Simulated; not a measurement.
# PtSe2: convergence and level of theory in optics

How far do the settings move the optical read-outs of PtSe2?

Method: DFT, PBE, plane-wave PAW, default files, scalar-relativistic, independent-particle optical response without local fields.

## (1) The starting structure

The cell holds 3 atoms: 1 Pt and 2 Se. Cell: a = 3.724 Å, b = 3.724 Å, c = 28.862 Å, α = 90.0°, β = 90.0°, γ = 120.0°. It derives from PtSe2. One layer cut from layered PtSe2. Vacuum lies along c. The height across the vacuum is the one that the program set for its solve, not the one typed.

## (2) Relaxation

The structure was built or cut out here, so it is relaxed before any spectrum is computed.

This step: DFT, PBE, plane-wave PAW, default files, scalar-relativistic, relaxation.

input.yaml

```yaml
crystal:
  lattice:
    - [3.724, 0.0, 0.0]
    - [-1.862, 3.2250786, 0.0]
    - [0.0, 0.0, 18.531]
  atoms:
    - { symbol: Pt, position: [0.33333333, 0.66666667, 0.5] }
    - { symbol: Se, position: [0.0, 0.0, 0.56829097] }
    - { symbol: Se, position: [0.66666667, 0.33333333, 0.43170903] }
  periodic: [true, true, false]
kpoints:
  mp_grid: { grid: [8, 8, 1] }
scf:
  occupations: { method: fermi_dirac, width: 0.05 }
hamiltonian:
  xc: pbe
  pseudopotentials: { kind: paw }
output:
  forces: true
  stress: true
relax:
  f_tol: 0.02
  max_steps: 50
  cell: {}
```

Command:

```bash
$ dft run input.yaml --threads 4 --pin off --max-ram 8192MiB --backend cpu --events-out ev --progress --plain --runs-dir out
```

Numbers of over 12 decimals in the logs are rounded to 6 here.

Output:

```text
[...]
F+E_penalty+E_count = -23462.36052204 eV   max|allowed force component| = 1.762e-3 eV/Å   (the final SCF, on the basis selected at the relaxed cell)
  cell:  # Å, volume = 350.9274 Å³
    - [3.746969, 0.0, 0]
    - [-1.873485, 3.244970, 0]
    - [0, 0, 28.86199986028]
  atoms:
    - { symbol: Pt, position: [0.333333, 0.666667, 0.321028] }
    - { symbol: Se, position: [0, 0, 0.366370] }
    - { symbol: Se, position: [0.666667, 0.333333, 0.275685] }
[key lines of the parts left out:]
SCF converged after 7 iterations
Free energy (F): -23462.360522 eV
Fermi energy:    -5.010881 eV
P = ½ c Tr σ = 0.0229 N/m
```

It took 7.3 s on 4 threads of Arm Neoverse V2, shared host; peak memory 0.68 GiB; 25 s of CPU time.

With the open boundary the program solves in a cell lengthened to 28.9 Å along the normal; volumes below are of that cell.

The steps of the relaxation:

| step | energy less that of the first step (eV) | largest force component (eV/Å) | volume (Å³) |
| --- | --- | --- | --- |
| 1 | 0.0000 | 0.6715 | 346.64 |
| 2 | -0.0093 | 0.5606 | 348.45 |
| 3 | -0.0396 | 0.0316 | 350.49 |
| 4 | -0.0397 | 0.0018 | 350.93 |
| 5* | -0.0399 | 0.0018 | 350.93 |

Relaxation steps marked * repeat the geometry before them on a plane-wave basis chosen anew for their cell, so energy and pressure can jump there.

Forces are held to the 12 operations that the run works with; a distortion that breaks them can't arise in this run.

| cell as run | before | after | change |
| --- | --- | --- | --- |
| a (Å) | 3.724 | 3.747 | +0.6 % |
| b (Å) | 3.724 | 3.747 | +0.6 % |

The atoms that moved most (Å, along periodic axes as changes of fractional coordinates times the final cell, across vacuum about the mean position):

| atom | dx | dy | dz | length |
| --- | --- | --- | --- | --- |
| Se2 | 0.000 | 0.000 | 0.043 | 0.043 |
| Se3 | 0.000 | 0.000 | -0.043 | 0.043 |

The relaxed structure:

```xyz
3
Lattice="3.7470 0.0000 0.0000 -1.8735 3.2450 0.0000 0.0000 0.0000 28.8620" Properties=species:S:1:pos:R:3
Pt    0.0000    2.1633    9.2655
Se    0.0000    0.0000   10.5742
Se    1.8735    1.0817    7.9568
```

The relaxation ends with a largest force component of 0.0018 eV/Å.

## (3) Spectrum

The spectrum is a sum over vertical transitions between filled and empty bands at the fixed density, so many empty bands are needed.

This step: DFT, PBE, plane-wave PAW, default files, scalar-relativistic, independent-particle optical response without local fields.

input.yaml

```yaml
crystal:
  lattice:
    - [3.7469690896, 0.0, 0.0]
    - [-1.8734845448, 3.2449704188, 0.0]
    - [0.0, 0.0, 17.62]
  atoms:
    - { symbol: Pt, position: [0.3333333333, 0.6666666667, 0.5] }
    - { symbol: Se, position: [0.0, 0.0, 0.5742718256] }
    - { symbol: Se, position: [0.6666666667, 0.3333333333, 0.4257281744] }
kpoints:
  mp_grid: { grid: [8, 8, 1] }
scf:
  occupations: { method: fixed }
hamiltonian:
  xc: pbe
  pseudopotentials: { kind: paw }
output:
  optics:
    e_range: [0, 10]
    de: 0.05
    sigma: 0.1
    nscf_kmesh: { grid: [15, 15, 1] }
    bands: { spectra_wanted_up_to: 10 }
```

Output:

```text
[...]
Crystal: 3 atoms, lattice volume = 214.238 Å³
Basis set: ecut = 420 eV, 4175 PW (Γ)
Bands: 30, of which v1, the nominal top of the filled ones, is band 25 counted from 1 (24 counted from 0)
[...]
k-points: 10 of 64
[...]
SCF 1 converged in 10 iterations: F = -23462.360504 eV  dr2 = 5.74e-13
[...]
SCF converged after 10 iterations
Free energy (F): -23462.360504 eV
[...]
Fermi energy:    -0.652810 eV
[...]
(head of the table of spectra)
# eps_inf(xx yy zz) = 7.090099 7.090099 3.694615
# eps_inf_bands = all
# eps_inf_summed_bands(xx yy zz) = 7.013669 7.013669 3.605985
# eps_inf_completed(xx yy zz) = 7.090099 7.090099 3.694615
# k_sum = mesh_cells
# eps2_relative_error = 0.0006
# eps_inf_relative_error = 0.0040
# f_sum_n_eff(xx yy zz) = 18.975949 18.975949 18.231513 of n_electrons = 50.000000
# f_sum_n_eff_momentum_only(xx yy zz) = 16.298386 16.298386 15.748504
# n_bands = 49
# n_bands_set_by = photon_energy
# valid_up_to_ev = 14.478456
# evaluated_top_ev = 116.400000
# all_electron_strengths = true
# band_completion = completed
# lanczos_steps = 11
# wanted_up_to_ev = 10.000000
# change_inside_cells = 0.0019 (estimated)
```

Elapsed: 22 s, on 4 threads; peak memory 1.1 GiB.

This step gave:

- static polarisability along x: 8.539 Å
- onset (0.5 % absorbance, or the direct gap if higher): 1.555 eV
- strongest absorbance peak: 6.348 eV
- peak absorbance: 20.86 %
- least direct gap on the mesh: 1.555 eV
- bands summed: 49
- spectra valid up to: 14.48 eV
- program's estimate of the k-sum error in Im epsilon: 0.06 %
- electrons in the f-sum: 18.98

The absorbance of the free sheet, E ∥ x or y has structure finer than the step of the table below, so its rows give means over 0.25 eV, whole bins alone (the curve runs from 0 to 10 eV). Peaks (eV: height): 1.850: 20.0, 2.750: 16.2, 3.550: 11.9, 5.150: 7.79, 6.350: 20.9, 9.500: 7.83.

Table of absorbance of the free sheet, E ∥ x or y by photon energy; means over each step:

| photon energy (eV) | absorbance of the free sheet, E ∥ x or y (%) |
| --- | --- |
| 1.00 | 0 |
| 1.25 | 0.0642 |
| 1.50 | 6.02 |
| 1.75 | 17.5 |
| 2.00 | 16.4 |
| 2.25 | 11.5 |
| 2.50 | 12.0 |
| 2.75 | 15.4 |
| 3.00 | 11.6 |
| 3.25 | 9.03 |
| 3.50 | 10.8 |
| 3.75 | 10.3 |
| 4.00 | 7.78 |
| 4.25 | 6.15 |
| 4.50 | 6.08 |
| 4.75 | 6.06 |
| 5.00 | 6.27 |
| 5.25 | 5.65 |
| 5.50 | 5.89 |
| 5.75 | 11.3 |
| 6.00 | 16.0 |
| 6.25 | 18.9 |
| 6.50 | 17.2 |
| 6.75 | 12.0 |
| 7.00 | 11.3 |
| 7.25 | 10.0 |
| 7.50 | 5.93 |
| 7.75 | 5.11 |
| 8.00 | 4.97 |
| 8.25 | 4.82 |
| 8.50 | 4.63 |
| 8.75 | 4.14 |
| 9.00 | 4.54 |
| 9.25 | 5.84 |
| 9.50 | 7.54 |
| 9.75 | 6.81 |

## (4) Open boundary along the normal

A sheet's results per area should not hang on the cell's height; this step tests that.

input.yaml, as its differences from that of step 3:

```diff
@@ -9,2 +9,3 @@
     - { symbol: Se, position: [0.6666666667, 0.3333333333, 0.4257281744] }
+  periodic: [true, true, false]
 kpoints:
```

Output:

```text
[...]
Crystal: 3 atoms, lattice volume = 353.027 Å³
Basis set: ecut = 420 eV, 6913 PW (Γ)
Bands: 30, of which v1, the nominal top of the filled ones, is band 25 counted from 1 (24 counted from 0)
[...]
k-points: 10 of 64
[...]
SCF 1 converged in 10 iterations: F = -23462.360554 eV  dr2 = 6.51e-13
[...]
SCF converged after 10 iterations
Free energy (F): -23462.360554 eV
[...]
Fermi energy:    -5.728650 eV
[...]
(head of the table of spectra)
# eps_inf(xx yy zz) = 4.695834 4.695834 2.635119
# eps_inf_bands = all
# eps_inf_summed_bands(xx yy zz) = 4.648051 4.648051 2.579488
# eps_inf_completed(xx yy zz) = 4.695834 4.695834 2.635119
# k_sum = mesh_cells
# eps2_relative_error = 0.0006
# eps_inf_relative_error = 0.0041
# f_sum_n_eff(xx yy zz) = 18.852372 18.852372 18.072522 of n_electrons = 50.000000
# f_sum_n_eff_momentum_only(xx yy zz) = 16.198463 16.198463 15.626972
# n_bands = 54
# n_bands_set_by = photon_energy
# valid_up_to_ev = 14.328463
# evaluated_top_ev = 116.400000
# all_electron_strengths = true
# band_completion = completed
# lanczos_steps = 10
# wanted_up_to_ev = 10.000000
# change_inside_cells = 0.0017 (estimated)
```

It took 40 s on 4 threads; peak memory 1.2 GiB; 2.5 min of CPU time.

This step gave:

* strongest absorbance peak: 6.350 eV
* peak absorbance: 20.93 %
* bands summed: 54
* spectra valid up to: 14.33 eV
* electrons in the f-sum: 18.85

The absorbance of the free sheet has structure finer than the step of the table below, so its rows give means over 0.5 eV, whole bins alone (the curve runs from 0 to 10 eV). Peaks (eV: height): base run 1.85: 20.0, 2.75: 16.2, 3.55: 11.9, 5.15: 7.79, 6.35: 20.9, 9.50: 7.83; open boundary along the normal 1.85: 20.0, 2.75: 16.2, 3.55: 11.9, 5.15: 7.86, 6.35: 20.9.

The runs together. Table of absorbance of the free sheet by photon energy; means over each step:

| photon energy (eV) | base run (%) | open boundary along the normal (%) |
| --- | --- | --- |
| 1.0 | 7.3e-5 | 7.3e-5 |
| 1.5 | 6.89 | 6.89 |
| 2.0 | 16.1 | 16.1 |
| 2.5 | 12.5 | 12.5 |
| 3.0 | 12.0 | 12.0 |
| 3.5 | 10.3 | 10.3 |
| 4.0 | 8.04 | 8.04 |
| 4.5 | 6.02 | 6.00 |
| 5.0 | 6.34 | 6.41 |
| 5.5 | 6.46 | 6.53 |
| 6.0 | 15.6 | 15.2 |
| 6.5 | 16.8 | 17.1 |
| 7.0 | 11.5 | 11.4 |
| 7.5 | 6.30 | 6.14 |
| 8.0 | 4.95 | 4.90 |
| 8.5 | 4.57 | 4.76 |
| 9.0 | 4.63 | 4.76 |
| 9.5 | 7.08 | 7.23 |

The static polarisability stays at 8.54 Å, the least direct gap stays at 1.55 eV, the onset stays at 1.55 eV and the strongest peak stays at 6.35 eV, at 1.8 times the base run's time.

## (5) Functional LDA

The cell stays as it is, so only the potential changes with the functional.

This step: DFT, LDA, plane-wave PAW, default files, scalar-relativistic, independent-particle optical response without local fields.

input.yaml, as its differences from that of step 4:

```diff
@@ -9,3 +9,2 @@
     - { symbol: Se, position: [0.6666666667, 0.3333333333, 0.4257281744] }
-  periodic: [true, true, false]
 kpoints:
@@ -15,3 +14,3 @@
 hamiltonian:
-  xc: pbe
+  xc: lda
   pseudopotentials: { kind: paw }
```

Output:

```text
[...]
Crystal: 3 atoms, lattice volume = 214.238 Å³
Basis set: ecut = 420 eV, 4175 PW (Γ)
Bands: 30, of which v1, the nominal top of the filled ones, is band 25 counted from 1 (24 counted from 0)
[...]
k-points: 10 of 64
[...]
SCF 1 converged in 9 iterations: F = -23012.427315 eV  dr2 = 6.90e-12
[...]
SCF converged after 9 iterations
Free energy (F): -23012.427315 eV
[...]
Fermi energy:    -0.905345 eV
[...]
(head of the table of spectra)
# eps_inf(xx yy zz) = 7.485986 7.485986 3.752123
# eps_inf_bands = all
# eps_inf_summed_bands(xx yy zz) = 7.406704 7.406704 3.659166
# eps_inf_completed(xx yy zz) = 7.485986 7.485986 3.752123
# k_sum = mesh_cells
# eps2_relative_error = 0.0005
# eps_inf_relative_error = 0.0040
# f_sum_n_eff(xx yy zz) = 18.844669 18.844669 18.036236 of n_electrons = 50.000000
# f_sum_n_eff_momentum_only(xx yy zz) = 16.205102 16.205102 15.614489
# n_bands = 48
# n_bands_set_by = photon_energy
# valid_up_to_ev = 14.508368
# evaluated_top_ev = 115.550000
# all_electron_strengths = true
# band_completion = completed
# lanczos_steps = 11
# wanted_up_to_ev = 10.000000
# change_inside_cells = 0.0022 (estimated)
```

It took 23 s on 4 threads; peak memory 1.1 GiB.

Numbers from this step:

- static polarisability along x: 9.094 Å
- onset (0.5 % absorbance, or the direct gap if higher): 1.484 eV
- strongest absorbance peak: 1.759 eV
- peak absorbance: 20.10 %
- least direct gap on the mesh: 1.484 eV
- bands summed: 48
- spectra valid up to: 14.51 eV
- program's estimate of the k-sum error in Im epsilon: 0.05 %
- electrons in the f-sum: 18.84

The absorbance of the free sheet has structure finer than the step of the table below, so its rows give means over 0.25 eV, whole bins alone (the curve runs from 0 to 10 eV). Peaks (eV: height): base run 1.850: 20.0, 2.750: 16.2, 3.550: 11.9, 5.150: 7.79, 6.350: 20.9, 9.500: 7.83; functional LDA 1.750: 20.1, 2.750: 16.2, 3.500: 11.8, 5.100: 8.03, 6.200: 19.7, 9.500: 8.22.

The runs together. The absorbance of the free sheet by photon energy; means over each step:

| photon energy (eV) | base run (%) | functional LDA (%) |
| --- | --- | --- |
| 1.00 | 0 | 0 |
| 1.25 | 0.0642 | 0.493 |
| 1.50 | 6.02 | 10.0 |
| 1.75 | 17.5 | 18.9 |
| 2.00 | 16.4 | 14.5 |
| 2.25 | 11.5 | 10.8 |
| 2.50 | 12.0 | 12.2 |
| 2.75 | 15.4 | 15.3 |
| 3.00 | 11.6 | 10.7 |
| 3.25 | 9.03 | 9.05 |
| 3.50 | 10.8 | 11.1 |
| 3.75 | 10.3 | 9.88 |
| 4.00 | 7.78 | 7.35 |
| 4.25 | 6.15 | 6.33 |
| 4.50 | 6.08 | 6.48 |
| 4.75 | 6.06 | 6.13 |
| 5.00 | 6.27 | 6.98 |
| 5.25 | 5.65 | 5.76 |
| 5.50 | 5.89 | 8.50 |
| 5.75 | 11.3 | 13.3 |
| 6.00 | 16.0 | 16.8 |
| 6.25 | 18.9 | 19.0 |
| 6.50 | 17.2 | 15.3 |
| 6.75 | 12.0 | 11.4 |
| 7.00 | 11.3 | 9.52 |
| 7.25 | 10.0 | 9.79 |
| 7.50 | 5.93 | 5.76 |
| 7.75 | 5.11 | 4.95 |
| 8.00 | 4.97 | 4.34 |
| 8.25 | 4.82 | 5.01 |
| 8.50 | 4.63 | 4.47 |
| 8.75 | 4.14 | 4.37 |
| 9.00 | 4.54 | 4.96 |
| 9.25 | 5.84 | 6.23 |
| 9.50 | 7.54 | 7.91 |
| 9.75 | 6.81 | 6.73 |

The static polarisability goes from 8.54 to 9.09 Å, the least direct gap goes from 1.55 to 1.48 eV, the onset goes from 1.55 to 1.48 eV and the strongest peak, at 6.35 eV before, now lies at 1.76 eV (another peak of like height takes the lead), at about the same cost.

## (6) One more variant

In this try the input is made faulty on purpose, to show what that does.

This step: DFT, PBE, plane-wave PAW, default files, scalar-relativistic, independent-particle optical response without local fields.

input.yaml, as its differences from that of step 5:

```diff
@@ -13,4 +13,5 @@
   occupations: { method: fixed }
+  max_iter: 60
 hamiltonian:
-  xc: lda
+  xc: pbe
   pseudopotentials: { kind: paw }
@@ -23 +24,3 @@
     bands: { spectra_wanted_up_to: 10 }
+basis:
+  ecutwfc: 60
```

Output:

```text
Warning: basis.ecutwfc = 60 eV is below the records' recommended 420 eV, and the density's cutoff is lower with it unless basis.ecutrho_ratio is high enough to keep the records' density cutoff: compare with a run at a higher cutoff
Warning: basis.ecutrho_ratio 4 (ecutrho = 240 eV, dense FFT grid 10×10×45): the grid does not resolve the core-correction charge of Se (measure 2.09 e/Å^2.5), Pt (0.83); warned from 0.08. The energy and each atom's force then go with where the atoms sit on the grid: [figures from the program's tests cut] If this deck is also warned that a cutoff or its ratio is below what is recommended, mend that before anything bel [...]
Engine: dft, aarch64-unknown-linux-gnu
Pseudopotentials: kind: paw
Pseudopotential: Pt, paw, valence charge 18, recommended cutoff 420 eV (normal), Pt.paw
Pseudopotential: Se, paw, valence charge 16, recommended cutoff 420 eV (normal), Se.paw
Functional definition: PBE
  parameter kappa = 0.804
  parameter beta = 0.066725
  exchange = pbe_x(kappa = kappa, mu = beta*pi^2/3)
  correlation = pbe_c(beta = beta)
Crystal: 3 atoms, lattice volume = 214.238 Å³
Basis set: ecut = 60 eV, 233 PW (Γ)
Bands: 30, of which v1, the nominal top of the filled ones, is band 25 counted from 1 (24 counted from 0)
Symmetry: 12 space group operations
Space group: P-3m1 (ITA 164), of the structure as read, at distance tolerance 6.0e-5 Å
k-points: 10 of 64
Non-local potential: Pt, projectors of the file, l = 0: 3, l = 1: 2, l = 2: 2, l = 3: 1
Non-local potential: Se, projectors of the file, l = 0: 2, l = 1: 2, l = 2: 3, l = 3: 1
PAW form: soft (Blöchl's): semilocal exchange-correlation on the pseudo side does not see the compensation charge
PAW one-centre angular grid: Pt, 590 points (default); XC on 64 Gauss nodes
PAW one-centre angular grid: Se, 590 points (default); XC on 64 Gauss nodes
Initial density: superposition of atomic densities (neutral atoms: chi_scale 0, normalization atom), corrected by the library's trained network
Initial wavefunctions: pseudopotential atomic-orbital guess
Functional: x = pbe(κ = 0.804, μ = 0.219515), c = pbe(β = 0.066725)
SCF iter   1: F=—  HF=-22293.886650 eV  |F-HF|=—  |Δ(HF+E_count)|=         —  Δρ=8.81e-1  dr2=1.71e3  ethr=1.77e-3  ⟨swp⟩=4.6  Hψ=1196  notcnv=0  defer=30
preconditioner: auto → Resta (q_TF=auto, 2.141 Å⁻¹)  ε∞=3.4  [insulator: Δε(μ)=0.097 eV  Ē_g=10.633 eV  n_scr=42 (ndim 8)  ℏωp=16.4 eV  f_vac=0.454  ε∞_Penn≈3.4  vacuum switching on, ρ_ref=8.2e-3 e/Å³]
SCF iter   2: F=—  HF=-21337.740670 eV  |F-HF|=—  |Δ(HF+E_count)|=    9.56e2  Δρ=4.75e-1  dr2=3.44e2  ethr=1.77e-3  ⟨swp⟩=11.1  Hψ=2750  notcnv=0  defer=28
SCF iter   3: F=—  HF=-21028.062707 eV  |F-HF|=—  |Δ(HF+E_count)|=    3.10e2  Δρ=1.10e-1  dr2=5.10e1  ethr=1.77e-3  ⟨swp⟩=4.5  Hψ=988  notcnv=0  defer=29
[...]
SCF iter  12: F=—  HF=-20997.817026 eV  |F-HF|=—  |Δ(HF+E_count)|=   3.44e-6  Δρ=4.91e-7  dr2=9.24e-10  ethr=7.04e-11  ⟨swp⟩=3.3  Hψ=613  notcnv=0  defer=29
SCF iter  13: F=—  HF=-20997.817026 eV  |F-HF|=—  |Δ(HF+E_count)|=   2.52e-9  Δρ=7.42e-8  dr2=1.52e-11  ethr=1.85e-12  ⟨swp⟩=3.8  Hψ=656  notcnv=0  defer=29
SCF iter  14: F=-20997.817026 eV  HF=-20997.817026 eV  |F-HF|=2.55e-11  |Δ(HF+E_count)|=  5.09e-11  Δρ=1.75e-8  dr2=1.18e-12  ethr=1.00e-12  ⟨swp⟩=28.3  Hψ=2447  notcnv=0
SCF 1 converged in 14 iterations: F = -20997.817026 eV  dr2 = 1.18e-12
[...]
NSCF: frozen V_eff on 27 k-points
WARN: output.optics: the band pass at 39 bands failed: optics analysis refused: output.optics: at fractional k = (0.333333, 0.333333, 0.000000) (k-point 26, solve channel 0) the direct gap between bands 24 and 25 (all counted from 0) is 8.171e-14 eV. It must reach both output.optics.direct_gap_floor, 1.000e-3 eV, and the eigensolver's uncertainty on these two levels, 8.635e-7 eV. The gap is under the eigensolver's un [...]
NSCF: frozen V_eff on 27 k-points
WARN: output.optics: not made: optics analysis refused: output.optics: at fractional k = (0.333333, 0.333333, 0.000000) (k-point 26, solve channel 0) the direct gap between bands 24 and 25 (all counted from 0) is 2.132e-14 eV. It must reach both output.optics.direct_gap_floor, 1.000e-3 eV, and the eigensolver's uncertainty on these two levels, 1.468e-6 eV. The gap is under the eigensolver's uncertainty, and their sum [...]
SCF converged after 14 iterations
Free energy (F): -20997.817026 eV
Harris-Foulkes:  -20997.817026 eV  (|F-HF|=2.55e-11)
Internal energy: -20997.817026 eV  (E = F + TS)
E sigma→0 (E₀):  -20997.817026 eV
Fermi energy:    -28.469071 eV
--- Per-component energies (eV) ---
  E_band       = -3411.283209
  E_kinetic    = 1381.484027
  E_local      = -34211.950515  (includes V_loc(G=0)·N_el)
  E_nonlocal   = -497.020554
  E_hartree    = 15435.858318
  E_xc         = -639.965263
  E_vxc        = -721.759191  (∫ρ·V_xc dr)
  E_paw        = -13080.387248  (= ΣΔE_a)
  E_vpaw       = -213.302854  (= ΣTr[D̂ρ^β])
  E_aug_tail   = -20.450685  (compensation charges beyond the density's cutoff)
  E_ewald      = 10634.614892
  E_smearing   = -0.000000  (= −TS)
  E_closure    = -0.000000  (closes the sum)
  Σ components = -20997.817026   (vs F -20997.817026, Δ=0.00e0)
--- Band table (eV; the first three rows and the last of 10) ---
  k-point 0: bands = [... 21 lower, -33.8488, -33.5004, -33.5004, -31.1201, -27.9058, -25.2343, -25.2343, -18.0169, ... 1 higher]
  k-point 1: bands = [... 21 lower, -34.5279, -31.2544, -28.7477, -28.7185, -27.9751, -27.6144, -26.4264, -17.0134, ... 1 higher]
  k-point 2: bands = [... 21 lower, -34.9700, -31.3758, -30.7007, -29.8298, -28.3219, -27.5555, -26.7576, -16.0207, ... 1 higher]
  k-point 9: bands = [... 21 lower, -34.3645, -30.5433, -28.9276, -28.5276, -28.3259, -27.8839, -23.7384, -15.6693, ... 1 higher]
Error: optics analysis refused: output.optics: at fractional k = (0.333333, 0.333333, 0.000000) (k-point 26, solve channel 0) the direct gap between bands 24 and 25 (all counted from 0) is 2.132e-14 eV. It must reach both output.optics.direct_gap_floor, 1.000e-3 eV, and the eigensolver's uncertainty on these two levels, 1.468e-6 eV. The gap is under the eigensolver's uncertainty, and their sum is under the floor. If  [...]
```

Elapsed: 1.3 s, on 4 threads; peak memory 0.26 GiB.

In the SCF lines HF is the Harris–Foulkes energy and dr2 the Hartree energy of the density residual, in eV; the loop may stop once dr2 is under the threshold and the program's other checks hold. Hψ counts applications of the Hamiltonian.

The run stopped after its SCF cycle had converged; no result of it is taken.

The program's message: “Error: optics analysis refused: output.optics: at fractional k = (0.333333, 0.333333, 0.000000) (k-point 26, solve channel 0) the direct gap between bands 24 and 25 (all counted from 0) is 2.132e-14 e …”

The fault put into the input: a cutoff far too low (basis = {"ecutwfc": 60}).

The base run's input doesn't have this fault.

[end of part 1 of 2]

[Logs are printed without paths, hosts, clocks, repeated set-up lines and the standing remarks that a program may print on its own settings, such as how far it seeks lower states.]

[Hosts, paths, dates, database ids (printed as entryN), source tags and the programs' standing remarks are cut or masked in the printed files.]
